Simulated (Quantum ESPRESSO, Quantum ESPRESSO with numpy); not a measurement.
# BAs: deformation potentials from strained cells, part 2 of 2

Wanted: volume and shear deformation potentials of BAs, with elastic constants from the same runs.

Quantum ESPRESSO 7.5; DFT LDA, scalar-relativistic, plane waves, PseudoDojo norm-conserving pseudopotentials.

So far. Step 6 (Ground state of the strained cell: uniform, -1 %): The run ends at a pressure of 0.01 GPa. Step 8 (Ground state of the strained cell: along z, +1 %): The run ends at a pressure of -5.45 GPa.

### 10. Ground state of the strained cell: along z, -1 %

The opposite sign, so that central differences cancel the even orders.

The cell differs from the one that the last finished run ended in (a 3.395 → 3.361 Å, b 3.395 → 3.361 Å, α 60.2 → 59.8°, β 60.2 → 59.8°, γ 59.7 → 60.3°).

scf.in reads:

```
 &control
    calculation='scf',
    prefix='x',
    outdir='./tmp',
    pseudo_dir='./pseudo',
    tprnfor=.true.,
    tstress=.true.,
 /
 &system
    ibrav=0,
    nat=2,
    ntyp=2,
    ecutwfc=80.0,
    occupations='fixed',
    nbnd=11,
 /
 &electrons
    conv_thr=1.0d-10,
    mixing_beta=0.7,
    electron_maxstep=100,
 /
ATOMIC_SPECIES
 B      10.8100  B.upf
 As     74.9216  As.upf
CELL_PARAMETERS angstrom
     0.000000000    2.388500000    2.364615000
     2.388500000    0.000000000    2.364615000
     2.388500000    2.388500000    0.000000000
ATOMIC_POSITIONS crystal
 B      0.000000000   0.000000000   0.000000000
 As     0.750000000   0.750000000   0.750000000
K_POINTS automatic
 8 8 8 0 0 0
```

Launch:

```sh
> OMP_NUM_THREADS=1 mpirun -n 8 pw.x -nk 8 -in scf.in > scf.out
```

Output:

```text
[banner, memory and clock lines left out]
Program PWSCF v.7.5

     Message from routine setup:
     using ibrav=0 with symmetry is DISCOURAGED, use correct ibrav instead

     G-vector sticks info

     bravais-lattice index     =            0
     lattice parameter (alat)  =       6.3514  a.u.
     unit-cell volume          =     182.0696 (a.u.)^3
     number of atoms/cell      =            2
     number of atomic types    =            2
     number of electrons       =        18.00
[...]
atom    2 type  2   force =     0.00000000   -0.00000000    0.00000000

     Total force =     0.000000     Total SCF correction =     0.000000

     Computing stress (Cartesian axis) and pressure

          total   stress  (Ry/bohr**3)                   (kbar)     P=      -28.40
  -0.00024025  -0.00000000   0.00000000          -35.34       -0.00        0.00
   0.00000000  -0.00024025   0.00000000            0.00      -35.34        0.00
  -0.00000000   0.00000000  -0.00009872           -0.00        0.00      -14.52

     XML data file, charge density, pseudopotentials, collected wavefunctions
[key lines of the parts left out:]
!    total energy              =    -217.87029384 Ry
convergence has been achieved in   9 iterations
```

Elapsed: 4.7 s, on 8 MPI ranks of Arm Neoverse V1, shared host; peak memory 0.22 GiB; 37 s of CPU time.

The run ends at a pressure of -2.84 GPa.

### 11. Strained cell: along z, -1 %

bands.in reads:

```
 &control
  verbosity = 'high'
    calculation='bands',
    prefix='x',
    outdir='./tmp',
    pseudo_dir='./pseudo',
 /
 &system
  nbnd = 17
    ibrav=0,
    nat=2,
    ntyp=2,
    ecutwfc=80.0,
    occupations='fixed',
 /
 &electrons
  diago_full_acc = .true.
  diago_thr_init = 1.0d-9
    conv_thr=1.0d-10,
    mixing_beta=0.7,
    electron_maxstep=100,
 /
ATOMIC_SPECIES
 B      10.8100  B.upf
 As     74.9216  As.upf
CELL_PARAMETERS angstrom
     0.000000000    2.388500000    2.364615000
     2.388500000    0.000000000    2.364615000
     2.388500000    2.388500000    0.000000000
ATOMIC_POSITIONS crystal
 B      0.000000000   0.000000000   0.000000000
 As     0.750000000   0.750000000   0.750000000
K_POINTS crystal
 4
   0.000000000  0.400200968  0.400200968 1
   0.400200968  0.000000000  0.400200968 1
   0.400200968  0.400200968  0.000000000 1
   0.000000000  0.000000000  0.000000000 1
```

Launch:

```sh
> OMP_NUM_THREADS=1 mpirun -n 8 pw.x -nk 8 -in bands.in > bands.out
```

Output:

```text
[banner, memory and clock lines left out]
Program PWSCF v.7.5

     Atomic positions and unit cell read from directory:
     ./tmp/x.save/

     Message from routine setup:
     using ibrav=0 with symmetry is DISCOURAGED, use correct ibrav instead

     Message from routine divide_et_impera:
     suboptimal parallelization: some nodes have no k-points

     G-vector sticks info

     bravais-lattice index     =            0
     lattice parameter (alat)  =       6.3514  a.u.
     unit-cell volume          =     182.0696 (a.u.)^3
     number of atoms/cell      =            2
[...]
7.3809  12.3989  13.4597  21.5089  21.7309  23.4405  27.9334  28.5410
    30.3432

          k = 0.0000 0.5631 0.0000 (  2193 PWs)   bands (ev):

   -24.7564 -24.7370 -24.7365 -24.7343 -24.7234  -1.0273   3.9025   7.3616
[...]
30.3432

          k =-0.0000 0.0000 0.5688 (  2208 PWs)   bands (ev):

[...]
30.4482

          k = 0.0000 0.0000 0.0000 (  2181 PWs)   bands (ev):

   -24.7517 -24.7517 -24.7511 -24.7290 -24.7287  -4.2602  11.1911  11.1911
    11.2879  14.4582  14.5229  14.5229  16.0010  20.6540  24.3792  24.6609
    25.5299

     XML data file, pseudopotentials, collected wavefunctions
```

It took 1.3 s on 8 MPI ranks; peak memory 0.22 GiB.

From the highest filled level of the list; bands 1 to 9 are filled. Levels at the listed points:

```csv
k1,k2,k3,band 7 (eV),band 8 (eV),band 9 (eV),band 10 (eV),band 11 (eV),band 12 (eV)
0,0.4002,0.4002,-7.385,-3.926,-3.907,1.111,2.172,10.22
0.4002,0,0.4002,-7.385,-3.926,-3.907,1.111,2.172,10.22
0.4002,0.4002,0,-7.289,-4.009,-4.009,0.9791,2.083,10.34
0,0,0,-0.0968,-0.0968,0,3.17,3.235,3.235
```

### 12. Ground state of the strained cell: shear along [111], +1 %

A shear along [111] gives the trigonal potential and C44. The ions follow it, since the sublattices can shift against each other.

The cell differs from the one that the last finished run ended in (a 3.361 → 3.412 Å, b 3.361 → 3.412 Å, c 3.378 → 3.412 Å, α 59.8 → 58.7°, β 59.8 → 58.7°, γ 60.3 → 58.7°).

relax.in reads:

```
 &control
    calculation='relax',
    prefix='x',
    outdir='./tmp',
    pseudo_dir='./pseudo',
    tprnfor=.true.,
    tstress=.true.,
    forc_conv_thr=1.5d-04,
    etot_conv_thr=1.0d-06,
    nstep=40,
 /
 &system
    ibrav=0,
    nat=2,
    ntyp=2,
    ecutwfc=80.0,
    occupations='fixed',
    nbnd=11,
 /
 &electrons
    conv_thr=1.0d-10,
    mixing_beta=0.7,
    electron_maxstep=100,
 /
 &ions
 /
ATOMIC_SPECIES
 B      10.8100  B.upf
 As     74.9216  As.upf
CELL_PARAMETERS angstrom
     0.047770000    2.412385000    2.412385000
     2.412385000    0.047770000    2.412385000
     2.412385000    2.412385000    0.047770000
ATOMIC_POSITIONS crystal
 B      0.000000000   0.000000000   0.000000000
 As     0.750000000   0.750000000   0.750000000
K_POINTS automatic
 8 8 8 0 0 0
```

Launch:

```sh
> OMP_NUM_THREADS=1 mpirun -n 8 pw.x -nk 8 -in relax.in > relax.out
```

Output:

```text
[banner, memory and clock lines left out]
Program PWSCF v.7.5

     Message from routine setup:
     using ibrav=0 with symmetry is DISCOURAGED, use correct ibrav instead

     G-vector sticks info

     bravais-lattice index     =            0
     lattice parameter (alat)  =       6.4477  a.u.
     unit-cell volume          =     183.8539 (a.u.)^3
     number of atoms/cell      =            2
     number of atomic types    =            2
     number of electrons       =        18.00
[...]
Gradient error          =      1.1E-05 Ry/Bohr

     bfgs converged in   4 scf cycles and   3 bfgs steps
     (criteria: energy <  1.0E-06 Ry, force <  1.5E-04 Ry/Bohr)

     End of BFGS Geometry Optimization

     Final energy             =    -217.8688878065 Ry

     File ./tmp/x.bfgs deleted, as requested
Begin final coordinates

ATOMIC_POSITIONS (crystal)
B               -0.0007562563       -0.0007562563       -0.0007562563
As               0.7507562563        0.7507562563        0.7507562563
End final coordinates

     XML data file, charge density, pseudopotentials, collected wavefunctions
[key lines of the parts left out:]
!    total energy              =    -217.86888781 Ry
convergence has been achieved in   4 iterations
```

Wall time 13 s (8 MPI ranks); peak memory 0.22 GiB; 1.7 min of CPU time.

The relaxation ends 0.6 meV an atom lower, with a largest force of 5.0e-4 eV/Å.

### 13. Strained cell: shear along [111], +1 %

Changes to bands.in since step 11:

```diff
@@ -22,3 +22,3 @@
  /
-ATOMIC_SPECIES
+ ATOMIC_SPECIES
  B      10.8100  B.upf
@@ -26,8 +26,8 @@
 CELL_PARAMETERS angstrom
-     0.000000000    2.388500000    2.364615000
-     2.388500000    0.000000000    2.364615000
-     2.388500000    2.388500000    0.000000000
+     0.047770000    2.412385000    2.412385000
+     2.412385000    0.047770000    2.412385000
+     2.412385000    2.412385000    0.047770000
 ATOMIC_POSITIONS crystal
- B      0.000000000   0.000000000   0.000000000
- As     0.750000000   0.750000000   0.750000000
+ B     -0.000756256  -0.000756256  -0.000756256
+ As     0.750756256   0.750756256   0.750756256
 K_POINTS crystal
```

Launch:

```sh
> OMP_NUM_THREADS=1 mpirun -n 8 pw.x -nk 8 -in bands.in > bands.out
```

Output:

```text
[banner, memory and clock lines left out]
Program PWSCF v.7.5

     Atomic positions and unit cell read from directory:
     ./tmp/x.save/

     Message from routine setup:
     using ibrav=0 with symmetry is DISCOURAGED, use correct ibrav instead

     Message from routine divide_et_impera:
     suboptimal parallelization: some nodes have no k-points

     G-vector sticks info

     bravais-lattice index     =            0
     lattice parameter (alat)  =       6.4477  a.u.
     unit-cell volume          =     183.8539 (a.u.)^3
     number of atoms/cell      =            2
[...]
7.3707  12.1739  13.3171  21.3340  21.3475  23.2881  27.6403  28.2617
    30.1781

          k =-0.0057 0.5718-0.0057 (  2224 PWs)   bands (ev):

   -24.8979 -24.8800 -24.8791 -24.8760 -24.8654  -1.1108   3.8134   7.0793
[...]
30.1781

          k =-0.0057-0.0057 0.5718 (  2224 PWs)   bands (ev):

[...]
30.1781

          k = 0.0000 0.0000 0.0000 (  2175 PWs)   bands (ev):

   -24.8946 -24.8925 -24.8925 -24.8712 -24.8712  -4.3312  10.9097  11.1416
    11.1416  13.9166  14.4930  14.4930  15.8273  20.4691  24.3287  24.3287
    25.3097

     XML data file, pseudopotentials, collected wavefunctions
```

Wall time 1.2 s (8 MPI ranks); peak memory 0.22 GiB.

From the highest filled level of the list; bands 1 to 9 are filled. Levels at the listed points:

```csv
k1,k2,k3,band 7 (eV),band 8 (eV),band 9 (eV),band 10 (eV),band 11 (eV),band 12 (eV)
0,0.4002,0.4002,-7.328,-4.062,-3.771,1.032,2.175,10.19
0.4002,0,0.4002,-7.328,-4.062,-3.771,1.032,2.175,10.19
0.4002,0.4002,0,-7.328,-4.062,-3.771,1.032,2.175,10.19
0,0,0,-0.2319,0,0,2.775,3.352,3.352
```

### 14. Ground state of the strained cell: shear along [111], -1 %

The same strain reversed: the difference of the two runs gives the linear term.

The cell differs from the one that the last finished run ended in (a 3.412 → 3.344 Å, b 3.412 → 3.344 Å, c 3.412 → 3.344 Å, α 58.7 → 61.3°, β 58.7 → 61.3°, γ 58.7 → 61.3°).

Changes to relax.in since step 12:

```diff
@@ -30,5 +30,5 @@
 CELL_PARAMETERS angstrom
-     0.047770000    2.412385000    2.412385000
-     2.412385000    0.047770000    2.412385000
-     2.412385000    2.412385000    0.047770000
+    -0.047770000    2.364615000    2.364615000
+     2.364615000   -0.047770000    2.364615000
+     2.364615000    2.364615000   -0.047770000
 ATOMIC_POSITIONS crystal
```

Launch:

```sh
> OMP_NUM_THREADS=1 mpirun -n 8 pw.x -nk 8 -in relax.in > relax.out
```

Output:

```text
[banner, memory and clock lines left out]
Program PWSCF v.7.5

     Message from routine setup:
     using ibrav=0 with symmetry is DISCOURAGED, use correct ibrav instead

     G-vector sticks info

     bravais-lattice index     =            0
     lattice parameter (alat)  =       6.3200  a.u.
     unit-cell volume          =     183.8532 (a.u.)^3
     number of atoms/cell      =            2
     number of atomic types    =            2
     number of electrons       =        18.00
[...]
Gradient error          =      1.3E-07 Ry/Bohr

     bfgs converged in   4 scf cycles and   3 bfgs steps
     (criteria: energy <  1.0E-06 Ry, force <  1.5E-04 Ry/Bohr)

     End of BFGS Geometry Optimization

     Final energy             =    -217.8688736858 Ry

     File ./tmp/x.bfgs deleted, as requested
Begin final coordinates

ATOMIC_POSITIONS (crystal)
B                0.0009324312        0.0009324312        0.0009324312
As               0.7490675688        0.7490675688        0.7490675688
End final coordinates

     XML data file, charge density, pseudopotentials, collected wavefunctions
[key lines of the parts left out:]
!    total energy              =    -217.86887369 Ry
convergence has been achieved in   4 iterations
```

It took 11 s on 8 MPI ranks; peak memory 0.22 GiB.

### 15. Strained cell: shear along [111], -1 %

Changes to bands.in since step 13:

```diff
@@ -26,8 +26,8 @@
 CELL_PARAMETERS angstrom
-     0.047770000    2.412385000    2.412385000
-     2.412385000    0.047770000    2.412385000
-     2.412385000    2.412385000    0.047770000
+    -0.047770000    2.364615000    2.364615000
+     2.364615000   -0.047770000    2.364615000
+     2.364615000    2.364615000   -0.047770000
 ATOMIC_POSITIONS crystal
- B     -0.000756256  -0.000756256  -0.000756256
- As     0.750756256   0.750756256   0.750756256
+ B      0.000932431   0.000932431   0.000932431
+ As     0.749067569   0.749067569   0.749067569
 K_POINTS crystal
```

Launch:

```sh
> OMP_NUM_THREADS=1 mpirun -n 8 pw.x -nk 8 -in bands.in > bands.out
```

Output:

```text
[banner, memory and clock lines left out]
Program PWSCF v.7.5

     Atomic positions and unit cell read from directory:
     ./tmp/x.save/

     Message from routine setup:
     using ibrav=0 with symmetry is DISCOURAGED, use correct ibrav instead

     Message from routine divide_et_impera:
     suboptimal parallelization: some nodes have no k-points

     G-vector sticks info

     bravais-lattice index     =            0
     lattice parameter (alat)  =       6.3200  a.u.
     unit-cell volume          =     183.8532 (a.u.)^3
     number of atoms/cell      =            2
[...]
7.3790  12.1700  13.3213  21.2851  21.4000  23.2827  27.6405  28.2617
    30.1353

          k = 0.0057 0.5605 0.0057 (  2224 PWs)   bands (ev):

   -24.8977 -24.8797 -24.8791 -24.8757 -24.8652  -1.1103   3.8139   7.0715
[...]
30.1353

          k = 0.0057 0.0057 0.5605 (  2224 PWs)   bands (ev):

[...]
30.1353

          k = 0.0000 0.0000 0.0000 (  2211 PWs)   bands (ev):

   -24.8939 -24.8939 -24.8914 -24.8711 -24.8711  -4.3308  10.9925  10.9925
    11.2072  14.1805  14.1805  14.4910  15.8783  20.4699  24.3282  24.3282
    25.3793

     XML data file, pseudopotentials, collected wavefunctions
```

Elapsed: 1.1 s, on 8 MPI ranks; peak memory 0.22 GiB.

From the highest filled level of the list; bands 1 to 9 are filled. Levels at the listed points:

```csv
k1,k2,k3,band 7 (eV),band 8 (eV),band 9 (eV),band 10 (eV),band 11 (eV),band 12 (eV)
0,0.4002,0.4002,-7.393,-4.136,-3.828,0.9628,2.114,10.08
0.4002,0,0.4002,-7.393,-4.136,-3.828,0.9628,2.114,10.08
0.4002,0.4002,0,-7.393,-4.136,-3.828,0.9628,2.114,10.08
0,0,0,-0.2148,-0.2148,0,2.973,2.973,3.284
```

### 16. Deformation potentials

Levels of different cells share no zero. Differences between bands need none; single edges are taken against the potential at the nuclei and a deep semicore band.

This step: DFT LDA, scalar-relativistic, plane waves, PseudoDojo norm-conserving pseudopotentials (Quantum ESPRESSO with numpy post-processing).

This step gave:

```yaml
bulk_modulus: 130.5 GPa
conduction_volume_potential: -0.712 eV, from the deepest semicore band
valence_volume_potential: -1.556 eV, from the deepest semicore band
c11: 269.4 GPa
c12: 60.8 GPa
c44: 147.4 GPa
shear_deformation_potential_b: -3.227 eV (Bir-Pikus, valence band at Γ)
shear_deformation_potential_d: -4.298 eV (Bir-Pikus, valence band at Γ)
u_of_the_delta_valleys: 13.00 eV, Herring-Vogt Xi_u of that conduction valley
effective_acoustic_potentials: 8.25, 6.95 eV, electrons and holes, as the scattering model takes them: the volume part, with a shear part where a uniaxial potential or b and d were obtained; below cubic symmetry the r.m.s. over the strain directions that were run, each counted once
volume_deformation_potential_of_the_gap: 0.844 eV, dE_gap/dlnV
pressure_coefficient_of_the_gap: -6.5 meV/GPa
```

Central differences at +-0.01; hydro per unit volume strain; trig: xy = yz = xz; mean over a degenerate set; potential at the nuclei: smooth potential under a Gaussian of 0.2 Å, mean over atoms; neither reference gives absolute potentials. Deformation, by row:

```csv
strain,band,point,kx (Å⁻¹),ky (Å⁻¹),kz (Å⁻¹),"dE/d(strain), from the electrostatic potential at the nuclei (eV)",the same from the deepest semicore band (eV),lowest branch less the mean (eV),highest branch less the mean (eV)
hydro,conduction,Γ-X 0.80,1.053,0,0,1.697,-0.712,-,-
hydro,valence,Γ,0,0,0,0.853,-1.556,0,0
zz,conduction,Γ-X 0.80,1.053,0,0,-2.631,-5.043,-,-
zz,conduction,Γ-X 0.80,0,0,1.053,10.37,7.954,-,-
zz,valence,Γ,0,0,0,0.857,-1.554,-6.455,3.227
trig,conduction,Γ-X 0.80,1.053,0,0,0.195,0.2,-,-
trig,valence,Γ,0,0,0,0.013,0.018,-14.89,7.444
```

One per cent more volume, by uniform scaling, moves the gap of 1.14 eV by +8 meV.

### 17. Results

```json
{"bulk modulus": "130.5 GPa", "conduction volume potential": "-0.712 eV, from the deepest semicore band", "valence volume potential": "-1.556 eV, from the deepest semicore band", "C11": "269.4 GPa", "C12": "60.8 GPa", "C44": "147.4 GPa", "shear deformation potential b": "-3.227 eV (Bir-Pikus, valence band at Γ)", "shear deformation potential d": "-4.298 eV (Bir-Pikus, valence band at Γ)", "Ξu of the Δ valleys": "13.00 eV, Herring-Vogt Xi_u of that conduction valley", "effective acoustic potentials": "8.25, 6.95 eV, electrons and holes, as the scattering model takes them: the volume part, with a shear part where a uniaxial potential or b and d were obtained; below cubic symmetry the r.m.s. over the strain directions that were run, each counted once", "volume deformation potential of the gap": "0.844 eV, dE_gap/dlnV", "pressure coefficient of the gap": "-6.5 meV/GPa"}
```

**Reading.** The gap changes by 0.84 eV per unit of uniform volume strain, and by -6 meV per GPa of hydrostatic pressure. Uniform shrinking of the cell narrows the gap. A stretch along a cube axis splits the equivalent conduction valleys, which repopulates them and changes the conductivity mass. Differences between bands need no reference. Shifts of a single edge depend on the reference, and neither one used here is absolute. Spin–orbit coupling is left out, which can shift and split bands of the heavier elements.

[Launcher and loader lines and one remark on files are left out of these logs.]

[Logs are printed without paths, hosts, clocks, repeated set-up lines and the standing remarks that a program may print on its own settings, such as how far it seeks lower states.]

[Hosts, paths, dates, database ids (printed as entryN), source tags and the programs' standing remarks are cut or masked in the printed files.]
